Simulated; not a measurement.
# A failed many-body run on MgSiP2 (I-42d)

A first try at the G0W0 gap of MgSiP2 (I-42d), what the program said, and an input that works.

Method: G0W0 on LDA, plane waves, PAW; PAW set soft_1.

## Step 1: Set-up

It takes space group I-42d (No. 122, tetragonal). The conventional cell has a = 5.721 Å, b = 5.721 Å, c = 10.095 Å, α = 90.00°, β = 90.00°, γ = 90.00°. Nearest to Mg lie 4 P at 2.54 Å. Nearest to Si lie 4 P at 2.25 Å. P has 2 Si at 2.25 Å and 2 Mg at 2.54 Å nearest. Farther neighbours are not listed.

Geometry: measured cell, ions relaxed with LDA. The runs that relaxed it are not among those shown.

## Step 2: First try

input.yaml

```yaml
crystal:
  lattice:
    - [-2.8605, 2.8605, 5.0475]
    - [2.8605, -2.8605, 5.0475]
    - [2.8605, 2.8605, -5.0475]
  atoms:
    - { symbol: Mg, position: [0.5, 0.5, 0.0] }
    - { symbol: Mg, position: [0.25, 0.75, 0.5] }
    - { symbol: Si, position: [0.0, 0.0, 0.0] }
    - { symbol: Si, position: [0.75, 0.25, 0.5] }
    - { symbol: P, position: [0.375, 0.3328759064, 0.4578759064] }
    - { symbol: P, position: [0.6671240936, 0.125, 1.0421240936] }
    - { symbol: P, position: [0.875, 0.9171240936, 0.5421240936] }
    - { symbol: P, position: [0.0828759064, 0.625, -0.0421240936] }
kpoints:
  mp_grid: { grid: [4, 4, 4] }
hamiltonian:
  xc: lda
  pseudopotentials: { kind: paw, paw: { folder: soft_1 }, xc_functional: pbe }
scf:
  occupations: { method: fixed }
gw:
  n_empty_bands: 4
  ecut_chi: 40
  qp_bands: [v2, c2]
  qp_kpoints: band_edges
  screening: { model: contour_deformation }
```

Started as:

```sh
$ dft run input.yaml --threads 3 --pin off --max-ram 92160MiB --backend cuda --events-out ev --progress --plain --runs-dir out --devices 1 --max-vram 13GiB
```

Numbers of over 12 decimals in the logs are rounded to 6 here.

Output:

```text
GPUs: using 1 of 1 available (devices: 1).
Engine: dft, x86_64-unknown-linux-gnu
Pseudopotentials: kind: paw
Pseudopotential: Mg, paw, valence charge 10, recommended cutoff 420 eV (normal), soft_1/Mg.paw
Pseudopotential: Si, paw, valence charge 4, recommended cutoff 420 eV (normal), soft_1/Si.paw
Pseudopotential: P, paw, valence charge 5, recommended cutoff 420 eV (normal), soft_1/P.paw
Functional definition: SPW92
  exchange = slater_x
  correlation = pw_c
device memory: the entry about to start is reckoned to put 1.5 GiB on a device that reports 49.0 GiB free (of which the cap on the GPU budget leaves the run 13.0 GiB)
GPU FFT provider: cuFFT
GPU libraries: cuBLAS 13.8.2, cuFFT 12.4.0, cuSOLVER 12.3.4
Crystal: 8 atoms, lattice volume = 165.204 Å³
Basis set: ecut = 420 eV, 3249 PW (Γ)
Bands: 32, of which v1, the nominal top of the filled ones, is band 24 counted from 1 (23 counted from 0)
Symmetry: 8 space group operations
Space group: I-42d (ITA 122), of the structure as read, at distance tolerance 5.5e-5 Å
k-points: 13 of 64 (time reversal used)
Non-local potential: Mg, projectors of the file, l = 0: 3, l = 1: 2, l = 2: 1
Non-local potential: Si, projectors of the file, l = 0: 2, l = 1: 2, l = 2: 1
Non-local potential: P, projectors of the file, l = 0: 2, l = 1: 2, l = 2: 1
PAW form: soft (Blöchl's): semilocal exchange-correlation on the pseudo side does not see the compensation charge
PAW frozen core: Mg, regenerated for the run's functional, and the local potential with it (the file was generated under x = pbe(κ = 0.804, μ = 0.219515), c = pbe(β = 0.066725))
PAW frozen core: Si, regenerated for the run's functional, and the local potential with it (the file was generated under x = pbe(κ = 0.804, μ = 0.219515), c = pbe(β = 0.066725))
PAW frozen core: P, regenerated for the run's functional, and the local potential with it (the file was generated under x = pbe(κ = 0.804, μ = 0.219515), c = pbe(β = 0.066725))
PAW one-centre angular grid: Mg, 110 points (default); XC on 64 Gauss nodes
PAW one-centre angular grid: Si, 110 points (default); XC on 64 Gauss nodes
PAW one-centre angular grid: P, 110 points (default); XC on 64 Gauss nodes
Initial density: superposition of atomic densities (chi_scale 0.1, normalization cell, long waves kept (reshape's long-wave potential 0.02 eV rms))
Initial wavefunctions: pseudopotential atomic-orbital guess
GPU buffer pool allocated for 91125 grid points (all kernels)
GPU transforms: local potential and band sums: pruned to the plane-wave sphere, on 45×45×45
Functional: x = slater, c = lda
SCF iter   1: F=—  HF=-7928.883053 eV  |F-HF|=—  |Δ(HF+E_count)|=         —  Δρ=4.28e-2  dr2=3.57e0  ethr=3.10e-3  ⟨swp⟩=5.7  Hψ=1807  notcnv=0  defer=68
preconditioner: auto → Resta (q_TF=auto, 2.220 Å⁻¹)  ε∞=4.5  [insulator: Δε(μ)=1.670 eV  Ē_g=8.679 eV  n_scr=34 (ndim 8)  ℏωp=16.3 eV  f_vac=0.000  ε∞_Penn≈4.5]
SCF iter   2: F=—  HF=-7928.008358 eV  |F-HF|=—  |Δ(HF+E_count)|=   8.75e-1  Δρ=2.26e-2  dr2=8.70e-1  ethr=3.10e-3  ⟨swp⟩=2.4  Hψ=748  notcnv=0  defer=48
SCF iter   3: F=—  HF=-7927.769574 eV  |F-HF|=—  |Δ(HF+E_count)|=   2.39e-1  Δρ=3.46e-3  dr2=2.86e-2  ethr=1.81e-3  ⟨swp⟩=2.5  Hψ=595  notcnv=0  defer=72
SCF iter   4: F=—  HF=-7927.766773 eV  |F-HF|=—  |Δ(HF+E_count)|=   2.80e-3  Δρ=9.56e-4  dr2=1.38e-3  ethr=5.95e-5  ⟨swp⟩=3.1  Hψ=638  notcnv=0  defer=78
SCF iter   5: F=—  HF=-7927.767117 eV  |F-HF|=—  |Δ(HF+E_count)|=   3.43e-4  Δρ=1.63e-4  dr2=7.09e-5  ethr=2.87e-6  ⟨swp⟩=2.0  Hψ=577  notcnv=0  defer=78
SCF iter   6: F=—  HF=-7927.767105 eV  |F-HF|=—  |Δ(HF+E_count)|=   1.15e-5  Δρ=3.05e-5  dr2=1.27e-6  ethr=1.48e-7  ⟨swp⟩=2.1  Hψ=634  notcnv=0  defer=78
SCF iter   7: F=—  HF=-7927.767105 eV  |F-HF|=—  |Δ(HF+E_count)|=   1.17e-7  Δρ=9.00e-6  dr2=1.41e-7  ethr=2.08e-10  ⟨swp⟩=15.4  Hψ=2607  notcnv=0
[...]
eigenvalues of the whole cell's RPA ε∞ on this k-mesh (on a slab, of 1 + 4πα/V) = 6.3392, 6.3392, 6.9805; static W/v taken at q = 0 is 0.152914
  bands read: the sum over 28 bands ends inside a degenerate multiplet in 2 slots, whose members it reads at an even weight; the widest, k=0: bands 28 to 29 (counted from 1) at 1/2 each
  gw.qp_kpoints: band_edges: 9 of 13 stored k-points solved, in 1 pass; an edge of the gap read off the rows below is read off those points alone
    valence top: of the k-points left out ik 5 came nearest to being solved in a further pass, in band 24 (counted from 1, as in the quasiparticle table): it holds the edge there only if its correction is more favourable than any solved in that band by at least 0.565 eV; those differ by 0.271 eV
    conduction bottom: of the k-points left out ik 8 came nearest to being solved in a further pass, in band 25 (counted from 1, as in the quasiparticle table): it holds the edge there only if its correction is more favourable than any solved in that band by at least 0.884 eV; those differ by 0.416 eV
  `?` marks the rows in doubt; gw_qp.tsv's column doubts and the gw_qp event give each row's grounds
    ik  band        ε_KS         Σx   Σc(E_QP)       V_xc       Z   E_QP_lin       E_QP  E_QP is
     0    23      4.9023   -15.6362     2.4098   -13.8529  0.7794     5.5200     5.5287  root
     0    24      5.2256   -15.4421     2.3630   -13.7792  0.7814     5.9154     5.9258  root
     0    25      6.3788    -5.5055    -1.8346    -9.3671  0.8233     8.4857     8.4057  root
     0    26      7.4325    -6.1322    -1.8819   -10.4164  0.8346     9.9866     9.8348  root ?
     1    23      4.3445   -14.8811     2.4633   -12.9593  0.7594     4.8781     4.8860  root
     1    24      4.7224   -15.4003     2.4752   -13.4949  0.7714     5.2842     5.2922  root
     1    25      7.1770    -5.8632    -1.9116   -10.0036  0.8254     9.5314     9.4058  root ?
     1    26      8.2657    -8.3551    -2.0753   -13.0940  0.8151    11.1671    10.9293  root ?
     2    23      4.8290   -15.2835     2.4856   -13.3362  0.7678     5.3602     5.3675  root
     2    24      4.8290   -15.2835     2.4856   -13.3362  0.7678     5.3602     5.3675  root
     2    25      7.4395    -7.6348    -1.8826   -11.9547  0.8256    10.0468     9.8768  root ?
     2    26      7.4395    -7.6348    -1.8826   -11.9547  0.8256    10.0468     9.8768  root ?
     3    23      4.6292   -15.1411     2.4264   -13.2804  0.7696     5.1870     5.1949  root
     3    24      4.9408   -15.3025     2.4075   -13.5351  0.7752     5.5715     5.5808  root
     3    25      7.3493    -5.8890    -1.8838   -10.0273  0.8257     9.7370     9.6038  root ?
     3    26      8.0144    -7.1968    -1.9254   -11.5905  0.8243    10.6888    10.4825  root ?
     4    23      4.6212   -15.3273     2.5038   -13.3429  0.7651     5.1335     5.1405  root
     4    24      4.7740   -15.0795     2.4752   -13.1483  0.7667     5.3106     5.3181  root
     4    25      7.7610    -7.6247    -1.9736   -12.0413  0.8194    10.4116    10.2040  root ?
     4    26      7.9583    -7.5364    -1.9808   -12.0066  0.8218    10.6693    10.4477  root ?
     6    23      4.6540   -15.2340     2.4984   -13.2532  0.7660     5.1647     5.1716  root
     6    24      4.9389   -15.3476     2.4345   -13.5193  0.7732     5.5366     5.5452  root
     6    25      7.4303    -6.6914    -1.8928   -10.9389  0.8246     9.9407     9.7849  root ?
     6    26      7.5613    -7.0333    -1.8897   -11.3938  0.8294    10.2161    10.0322  root ?
     9    23      4.3626   -15.1293     2.5831   -12.9843  0.7543     4.7950     4.8007  root
     9    24      4.8966   -15.1858     2.4421   -13.3092  0.7708     5.4543     5.4620  root
     9    25      7.1186    -6.6783    -1.8475   -10.8133  0.8240     9.5342     9.4061  root ?
     9    26      7.4675    -6.4351    -1.8930   -10.7077  0.8282    10.0094     9.8471  root ?
    10    23      4.5721   -15.2711     2.4969   -13.3047  0.7649     5.0955     5.1027  root
    10    24      4.9145   -15.0355     2.4466   -13.1549  0.7696     5.4726     5.4805  root
    10    25      7.4494    -7.0234    -1.9191   -11.3522  0.8233    10.0299     9.8591  root ?
    10    26      8.3042    -6.8928    -1.9496   -11.5335  0.8310    11.2185    10.9952  root ?
    12    23      4.6180   -15.1318     2.5809   -12.9803  0.7588     5.0422     5.0474  root
    12    24      4.6180   -15.1318     2.5809   -12.9803  0.7588     5.0422     5.0474  root
    12    25      7.0495    -6.0666    -1.7913   -10.0697  0.8294     9.3726     9.2614  root ?
    12    26      7.0495    -6.0666    -1.7913   -10.0697  0.8294     9.3726     9.2614  root ?
[key lines of the parts left out:]
SCF converged after 8 iterations
Free energy (F): -7927.767105 eV
Fermi energy:    5.225601 eV
```

Wall time 15 s (1 × NVIDIA H100 80GB HBM3 (shared by 6 runs) with 3 threads of AMD EPYC 7R13 (Zen 3), shared host); peak memory 1 GiB; 10 s of CPU time.

Reading the cycles: dr2 is the Hartree energy of the density residual (eV), the measure of convergence; HF is the Harris–Foulkes estimate of the energy, which meets the free energy F at convergence.

**Diagnosis.**

The run ended normally, though the input holds a fault or crude settings.

The fault: four empty bands in G0W0. The sums over empty states are cut off almost at the gap, so screening and correlation are far from complete.

It printed a gap of 2.48 eV, which is an artefact of the settings.

## Step 3: A better input

Now the one-shot GW correction: screening in the RPA, then the self-energy of the levels asked for. This step takes PAW set soft_1 files.

input.yaml, as its differences from that of step 2:

```diff
@@ -22,4 +22,4 @@
 gw:
-  n_empty_bands: 4
-  ecut_chi: 40
+  n_empty_bands: 456
+  ecut_chi: 114
   qp_bands: [v2, c2]
```

Output:

```text
GPUs: using 1 of 1 available (devices: 1).
[...]
GPU FFT provider: cuFFT
GPU libraries: cuBLAS 13.8.2, cuFFT 12.4.0, cuSOLVER 12.3.4
Crystal: 8 atoms, lattice volume = 165.204 Å³
Basis set: ecut = 420 eV, 3249 PW (Γ)
Bands: 32, of which v1, the nominal top of the filled ones, is band 24 counted from 1 (23 counted from 0)
[... 1 set-up line as in the run before ...]
[...]
k-points: 13 of 64 (time reversal used)
[...]
GPU buffer pool allocated for 91125 grid points (all kernels)
[...]
SCF iter   1: F=—  HF=-7928.883053 eV  |F-HF|=—  |Δ(HF+E_count)|=         —  Δρ=4.28e-2  dr2=3.57e0  ethr=3.10e-3  ⟨swp⟩=5.7  Hψ=1807  notcnv=0  defer=68
[...]
SCF iter   8: F=-7927.767105 eV  HF=-7927.767105 eV  |F-HF|=4.36e-10  |Δ(HF+E_count)|=  7.84e-10  Δρ=1.81e-6  dr2=5.40e-9  ethr=2.08e-10  ⟨swp⟩=2.0  Hψ=780  notcnv=0
SCF 1 converged in 8 iterations: F = -7927.767105 eV  dr2 = 5.40e-9
[...]
0    23      4.9023   -15.6362     1.3495   -13.8529  0.7504     4.4659     4.4684  root
     0    24      5.2256   -15.4421     1.2453   -13.7792  0.7508     4.8059     4.8081  root
     0    25      6.3788    -5.5055    -3.5909    -9.3671  0.7829     6.6502     6.6494  root
     0    26      7.4325    -6.1322    -3.8872   -10.4164  0.7783     7.8315     7.8295  root
     1    23      4.3445   -14.8811     1.4885   -12.9593  0.7436     3.9081     3.9112  root
     1    24      4.7224   -15.4003     1.4542   -13.4949  0.7467     4.2682     4.2712  root
     1    25      7.1770    -5.8632    -3.8158   -10.0036  0.7776     7.5029     7.5016  root
     1    26      8.2657    -8.3551    -4.2522   -13.0940  0.7559     8.7562     8.7524  root
[...]
12    23      4.6180   -15.1318     1.6576   -12.9803  0.7407     4.1201     4.1242  root
    12    24      4.6180   -15.1318     1.6576   -12.9803  0.7407     4.1201     4.1242  root
    12    25      7.0495    -6.0666    -3.7119   -10.0697  0.7795     7.3418     7.3408  root
    12    26      7.0495    -6.0666    -3.7119   -10.0697  0.7795     7.3418     7.3408  root
[key lines of the parts left out:]
SCF converged after 8 iterations
Free energy (F): -7927.767105 eV
Fermi energy:    5.225601 eV
```

It took 84 s on 1 × NVIDIA H100 80GB HBM3 (shared by 6 runs) with 3 threads; peak memory 1.8 GiB; 2.2 min of CPU time.

This step gave:

```
bands summed                                 : 480
RPA ε∞ on this mesh (eigenvalues)            : 8.489, 8.489, 8.703
plane waves in the screening matrix          : 437
q-points in the mesh                         : 64
G0W0 gap on the mesh                         : 1.841 eV
k of the valence top                         : 0, 0, 0
k of the conduction bottom                   : 0, 0, 0
starting gap on the mesh                     : 1.153 eV
Z at the valence top                         : 0.7508
Z at the conduction bottom                   : 0.7829
least direct G0W0 gap on the computed points : 1.841 eV
```

The gap on the mesh goes from 1.15 eV to 1.84 eV, a correction of +0.69 eV. Between the two edge states, bare exchange in place of the xc potential would open the gap by 5.52 eV, and correlation takes back 4.84 eV.

## Step 4: Results

```
first try  : converged after 15 s
better run : G0W0 gap on the mesh 1.84 eV (4×4×4 mesh, 456 empty bands, screening to 114 eV, PAW set soft_1 files)
```

**Reading.** The second run differs in: empty bands and screening cutoff (eV). Bands and cutoff are finite, so the gap is not at the basis limit. The miss can reach some tenths of an eV and take either sign; the mesh is an error of its own.

[Paths, hosts, dates, memory and timing lines, banners, echoed tables and standing remarks are left out of the program output.]

[Logs are printed without paths, hosts, clocks, repeated set-up lines and the standing remarks that a program may print on its own settings, such as how far it seeks lower states.]

[Runs of the session that timed out or met a known fault of the program may be left out.]

[Cells called generated may have been cut or substituted from an entry of the Crystallography Open Database or the Materials Project.]

[Hosts, paths, dates, database ids (printed as entryN), source tags and the programs' standing remarks are cut or masked in the printed files.]
